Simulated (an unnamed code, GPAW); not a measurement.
# RbS3I (model structure): second-harmonic generation and kin

Aim: the second-order susceptibility of RbS3I (model structure), which has no centre of inversion. The structure is a model built here, which may or may not match a known phase. It was built so: All K replaced by Rb and O replaced by S in the R3m structure of KIO3. The cell is first relaxed with the unnamed code.

Calculated with GPAW 26.7.0; DFT, RPBE, plane-wave PAW (GPAW data sets), scalar-relativistic, independent-particle second-harmonic generation.

## Step 1: The starting structure

Symmetry: R3m, No. 160, trigonal system. Conventional cell: a = 7.755 Å, b = 7.755 Å, c = 9.694 Å, α = 90.00°, β = 90.00°, γ = 120.00°. I has 3 S at 2.19 Å and 7 Rb at 4.73 to 4.79 Å nearest. Rb has 12 S at 3.69 to 4.25 Å and 7 I at 4.73 to 4.79 Å nearest. Nearest to S lie 1 I at 2.19 Å and 4 Rb at 3.69 to 4.25 Å. All K replaced by Rb and O replaced by S in the R3m structure of KIO3. Farther neighbours and most contacts between anions are not listed.

As a file:

```cif
data_structure
_symmetry_space_group_name_H-M 'P 1'
_symmetry_Int_Tables_number 1
_cell_length_a 5.5218
_cell_length_b 5.5218
_cell_length_c 5.5218
_cell_angle_alpha 89.217
_cell_angle_beta 89.217
_cell_angle_gamma 89.217
_cell_volume 168.32
loop_
_atom_site_label
_atom_site_type_symbol
_atom_site_fract_x
_atom_site_fract_y
_atom_site_fract_z
_atom_site_occupancy
I1 I 0.50000 0.50000 0.50000 1
Rb2 Rb 0.00930 0.00930 0.00930 1
S3 S 0.10720 0.54420 0.54420 1
S4 S 0.54420 0.54420 0.10720 1
S5 S 0.54420 0.10720 0.54420 1
```

## Step 2: Relaxation

Spectra hang on bond lengths, so the cell is first brought to its minimum.

This step: DFT, RPBE, plane-wave PAW, default files, scalar-relativistic, relaxation (unnamed code).

input.yaml reads:

```yaml
crystal:
  lattice:
    - [3.877722, 2.23880384, 3.23131267]
    - [-3.877722, 2.23880384, 3.23131267]
    - [0.0, -4.47760768, 3.23131267]
  atoms:
    - { symbol: I, position: [0.5, 0.5, 0.5] }
    - { symbol: Rb, position: [0.0093, 0.0093, 0.0093] }
    - { symbol: S, position: [0.1072, 0.5442, 0.5442] }
    - { symbol: S, position: [0.5442, 0.5442, 0.1072] }
    - { symbol: S, position: [0.5442, 0.1072, 0.5442] }
kpoints:
  mp_grid: { grid: [4, 4, 4] }
scf:
  occupations: { method: fermi_dirac, width: 0.05 }
hamiltonian:
  xc: rpbe
output:
  forces: true
  stress: true
relax:
  f_tol: 0.02
  max_steps: 50
  cell: {}
```

Started as:

```bash
dft run input.yaml --threads 1 --pin off --max-ram 4096MiB --backend cpu --events-out ev --progress --plain --runs-dir out
```

Numbers of over 12 decimals in the logs are rounded to 6 here.

Log:

```text
Engine: dft, aarch64-unknown-linux-gnu
Pseudopotentials: kind: paw
Pseudopotential: I, paw, valence charge 17, recommended cutoff 420 eV (normal), I.paw
Pseudopotential: Rb, paw, valence charge 9, recommended cutoff 420 eV (normal), Rb.paw
Pseudopotential: S, paw, valence charge 6, recommended cutoff 420 eV (normal), S.paw
Functional definition: RPBE
  parameter kappa = 0.804
[...]
cell:  # Å, volume = 209.8200 Å³
    - [3.780791, 2.182841, 4.237316]
    - [-3.780791, 2.182841, 4.237316]
    - [3.424041397707239e-17, -4.365682, 4.237316]
  atoms:
    - { symbol: I, position: [0.479385, 0.479385, 0.479385] }
    - { symbol: Rb, position: [-0.012468, -0.012468, -0.012468] }
    - { symbol: S, position: [0.080001, 0.578991, 0.578991] }
    - { symbol: S, position: [0.578991, 0.578991, 0.080001] }
    - { symbol: S, position: [0.578991, 0.080001, 0.578991] }
[key lines of the parts left out:]
SCF converged after 9 iterations
Free energy (F): -13512.828669 eV
Fermi energy:    2.205859 eV
P = ⅓ Tr σ = 0.0032 GPa (0.032 kbar)
```

Elapsed: 73 s, on 1 thread of Arm Neoverse V2, shared host; peak memory 0.41 GiB.

Relaxation path:

```csv
step,energy less that of the first step (eV),largest force component (eV/Å),pressure (GPa),volume (Å³)
1,0.0000,2.6860,6.97,168.32
2,-0.7191,0.1510,0.38,179.40
3,-0.7859,0.2058,0.18,184.80
4,-0.8398,0.0291,0.13,191.24
5,-0.8727,0.0993,0.16,195.15
6,-0.8895,0.1071,0.10,197.57
7,-0.8919,0.0319,0.02,197.16
8,-0.8922,0.0110,-0.02,196.62
9*,-0.9122,0.0123,0.15,196.62
10,-0.9241,0.0884,0.19,200.18
11,-0.9323,0.0886,0.02,206.81
12,-0.9333,0.0350,0.03,209.83
13,-0.9334,0.0011,0.00,209.82
14*,-0.9340,0.0012,0.00,209.82
```

Relaxation steps marked * repeat the geometry before them on a plane-wave basis chosen anew for their cell, so energy and pressure can jump there.

Forces are held to the 6 operations that the run works with; a distortion that breaks them can't arise in this run.

```csv
cell as run,before,after,change
a (Å),5.522,6.084,+10.2 %
b (Å),5.522,6.084,+10.2 %
c (Å),5.522,6.084,+10.2 %
α (°),89.22,76.84,-13.9 %
β (°),89.22,76.84,-13.9 %
γ (°),89.22,76.84,-13.9 %
volume (Å³/atom),33.66,41.96,+24.7 %
```

The atoms that moved most (Å, as changes of fractional coordinates times the final cell):

```csv
atom,dx,dy,dz,length
S4,0.000,0.271,0.180,0.325
S5,0.234,-0.135,0.180,0.325
S3,-0.234,-0.135,0.180,0.325
Rb2,0.000,0.000,-0.277,0.277
I1,0.000,0.000,-0.262,0.262
```

The relaxed structure:

```
I Rb S
1.0
     3.78079    2.18284    4.23732
    -3.78079    2.18284    4.23732
     0.00000   -4.36568    4.23732
I Rb S
1 1 3
Direct
  0.47938 0.47938 0.47938
  0.98753 0.98753 0.98753
  0.08000 0.57899 0.57899
  0.57899 0.57899 0.08000
  0.57899 0.08000 0.57899
```

The relaxation ends with a largest force component of 0.0012 eV/Å and a pressure of 0.00 GPa.

## Step 3: Ground state

First the ground state: is it a metal or has it a gap?

This step: DFT, RPBE, plane-wave PAW (GPAW data sets), scalar-relativistic, ground state (GPAW 26.7.0).

gs.py reads:

```python
from ase import Atoms
from ase.dft.bandgap import bandgap
from gpaw import GPAW, PW, FermiDirac

atoms = Atoms(['I', 'Rb', 'S', 'S', 'S'],
              cell=[[3.78079118, 2.18284081, 4.23731599],
                    [-3.78079118, 2.18284081, 4.23731599],
                    [0.00000000, -4.36568161, 4.23731599]],
              scaled_positions=[[0.47938464, 0.47938464, 0.47938464],
                                [0.98753239, 0.98753239, 0.98753239],
                                [0.08000068, 0.57899114, 0.57899114],
                                [0.57899114, 0.57899114, 0.08000068],
                                [0.57899114, 0.08000068, 0.57899114]],
              pbc=[True, True, True])
atoms.calc = GPAW(mode=PW(500), xc='RPBE', kpts={'size': (4, 4, 4), 'gamma': True},
                  occupations=FermiDirac(0.05), maxiter=150, txt='gs.txt')
print('energy (eV)', atoms.get_potential_energy())
print('Fermi level (eV)', atoms.calc.get_fermi_level())
print('valence electrons', atoms.calc.get_number_of_electrons())
print('gap (eV)', bandgap(atoms.calc, output=None)[0])
print('direct gap (eV)', bandgap(atoms.calc, direct=True, output=None)[0])
atoms.calc.write('gs.gpw')
```

Started as:

```bash
OMP_NUM_THREADS=1 python gs.py
```

Log:

```text
__  _  _
 | _ |_)|_||  |
 |__||  | ||/\| - 26.7.0

Versions:
  Python: 3.12.14
  ASE:    3.29.0
  Numpy:  2.5.5
  Scipy:  1.18.1
  Libxc:  7.0.0

Input parameters:
  mode=PW(ecut=500.0),
  kpts=MonkhorstPack(size=(4, 4, 4), gamma=True),
  maxiter=150,
  occupations=Occupations(name='fermi-dirac', width=0.05, fixmagmom=False),
  xc=XC(name='RPBE')

Diagonalizing LCAO Hamiltonian
Converting LCAO to pw mode

[...]
|          9 |        -4.228 |     2.000 |
|         10 |        -3.916 |     2.000 |
[...]
|         19 |         3.651 |     0.000 |
|         20 |         4.631 |     0.000 |

Gap: 1.020 eV
Transition (v -> c):
  (s=0, k=23, n=16, [0.50, 0.50, 0.50]) -> (s=0, k=23, n=17, [0.50, 0.50, 0.50])
No difference between direct/indirect transitions

--- standard output ---
energy (eV) -13.318005
Fermi level (eV) 1.193647
valence electrons 34.0
gap (eV) 1.019798
direct gap (eV) 1.019798
[key lines of the parts left out:]
Converged in 9 steps
Free energy:     -13.318006
dipole moment: (0.000000, 0.000000, 27.293904)  # |e|*Ang
```

Numbers from this step:

```
energy                 : -13.32 eV
Fermi energy           : 1.194 eV
gap on the k-mesh      : 1.020 eV
direct gap on the mesh : 1.020 eV
electrons              : 34
```

There is a gap, 1.02 eV on this mesh (points off the mesh can give less).

## Step 4: Momentum matrix elements

First the matrix elements, on the mesh without point-group folding.

This step: DFT, RPBE, plane-wave PAW (GPAW data sets), scalar-relativistic, bands at fixed density, momentum matrix elements (GPAW 26.7.0).

nlo.py reads:

```python
from ase.dft.bandgap import bandgap
from gpaw import GPAW, FermiDirac
from gpaw.nlopt.matrixel import make_nlodata

calc = GPAW('gs.gpw').fixed_density(kpts={'size': (4, 4, 4), 'gamma': True}, nbands=42, convergence={'bands': 36},
                                    occupations=FermiDirac(0.001), symmetry={'point_group': False, 'time_reversal': True}, txt='nlo.txt')
print('gap (eV)', bandgap(calc, output=None)[0])
print('direct gap (eV)', bandgap(calc, direct=True, output=None)[0])
print('top band over the Fermi level (eV)', min(calc.get_eigenvalues(kpt=k)[35] for k in range(len(calc.get_ibz_k_points()))) - calc.get_fermi_level())
calc.write('nlo.gpw', mode='all')
make_nlodata('nlo.gpw', ni=0, nf=36).write('mml.npz')
```

Started as:

```bash
OMP_NUM_THREADS=1 python nlo.py
```

Log:

```text
Diagonalizing LCAO Hamiltonian
Converting LCAO to pw mode
convergence criteria:
- Maximum integral of absolute [eigenst]ate change: 4e-08 eV^2 / valence electron
maximum number of iterations: 150

SCF iterations
|iter     |      energy | eigst |  dens |
|iter:   1||             | +2.85 |       |
|iter:   2||             | +1.46 |       |
|iter:   3||             | +0.58 |       |
[...]
|iter:  14||             | -6.71 |       |
|iter:  15||             | -7.26 |       |
|iter:  16||             | -7.62c|       |
SCF steps: 16
  __  _  _
 | _ |_)|_||  |
[...]
Versions:
  Python: 3.12.14
  ASE:    3.29.0
  Numpy:  2.5.5
  Scipy:  1.18.1
  Libxc:  7.0.0

Input parameters:
  mode=PW(ecut=500.0),
  convergence={'bands': 36},
  gpts=array([32, 32, 32]),
  kpts=MonkhorstPack(size=(4, 4, 4), gamma=True),
  maxiter=150,
  nbands=42,
  occupations=Occupations(name='fermi-dirac', width=0.001, fixmagmom=False),
  parallel={},
  symmetry=Symmetry(point_group=False),
  xc=XC(name='RPBE')

--- standard output ---
gap (eV) 1.019798
direct gap (eV) 1.019798
top band over the Fermi level (eV) 9.686509
Calculating momentum matrix elements for spin channel 0.
```

## Step 5: Second-harmonic generation

The second-order response, which needs sums over three bands.

This step: DFT, RPBE, plane-wave PAW (GPAW data sets), scalar-relativistic, independent-particle second-harmonic generation (GPAW 26.7.0).

shg.py reads:

```python
import numpy as np
from gpaw.mpi import world
from gpaw.nlopt.basic import NLOData
from gpaw.nlopt.shg import get_shg

nlodata = NLOData.load('mml.npz', comm=world)
w = np.linspace(0.05, 6, 121)
for pol in ['xxy', 'xxz', 'zxx', 'zzz']:
    x = get_shg(nlodata, freqs=w, eta=0.1, pol=pol, eshift=0.5, gauge='lg', out_name=f'shg_{pol}.npy')
    np.savetxt(f'shg_{pol}.txt', np.c_[w, x[1].real * 1e12, x[1].imag * 1e12], fmt='%.5g', header='eV, Re and Im chi(2) in pm/V')
```

Started as:

```bash
OMP_NUM_THREADS=1 python shg.py
```

Log:

```text

--- standard output ---
Calculating SHG spectrum (in 1 cores).
Calculation in the lg gauge for element xxy.

Calculating SHG spectrum (in 1 cores).
Calculation in the lg gauge for element xxz.

Calculating SHG spectrum (in 1 cores).
Calculation in the lg gauge for element zxx.

Calculating SHG spectrum (in 1 cores).
Calculation in the lg gauge for element zzz.
```

This step gave:

* largest chi(2) component at low energy: 63.09 pm/V
* largest chi(2) at a resonance: 331.3 pm/V

Sum at mesh points, not converged in k. |χ(2)(−2ω;ω,ω)| against pump photon energy:

```csv
pump photon energy (eV),xxy (pm/V),xxz (pm/V),zxx (pm/V),zzz (pm/V)
0.5,73.2,47.0,18.0,19.9
1.0,133,94.2,98.4,36.9
1.5,231,38.0,18.9,61.8
2.0,250,37.7,3.40,67.4
2.5,164,69.4,38.0,43.4
3.0,137,57.0,97.7,60.5
3.5,226,68.5,69.4,96.9
4.0,51.7,43.8,183,41.4
4.5,44.3,17.3,119,26.1
5.0,30.2,6.78,55.5,25.0
5.5,19.3,4.27,15.7,3.59
6.0,24.8,4.36,26.9,14.4
```

## Step 6: What came out

```
largest chi(2) component at low energy (second-harmonic generation, xxy, scissors 0.5 eV) : 63.1 pm/V
```

**Reading.** The largest component at low energy is 63.1 pm/V with a scissors shift of 0.5 eV; the highest resonance of the components run reaches 331 pm/V on the program's fine grid, a height that hangs on mesh and broadening. Heights and fine structure depend on the k-mesh and the broadening typed. These are independent-particle sums without local fields or excitons; the scissors shift is typed, and χ(2) falls as the gap grows. Far below the gap xxz and zxx should agree (Kleinman symmetry); they don't here, so these values are doubtful. Spin-orbit coupling is left out although heavy atoms are present. Second-order sums converge slowly in k, and this mesh is coarse, so single components can be off by a large factor. Besides steps told in other documents, this task had 2 runs with a known fault of program or setting; those not told in a step above aren't shown.

[Machine, clock and banner lines and Python warnings are left out of the logs.]

[Logs are printed without paths, hosts, clocks, repeated set-up lines and the standing remarks that a program may print on its own settings, such as how far it seeks lower states.]

[Hosts, paths, dates, database ids (printed as entryN), source tags and the programs' standing remarks are cut or masked in the printed files.]
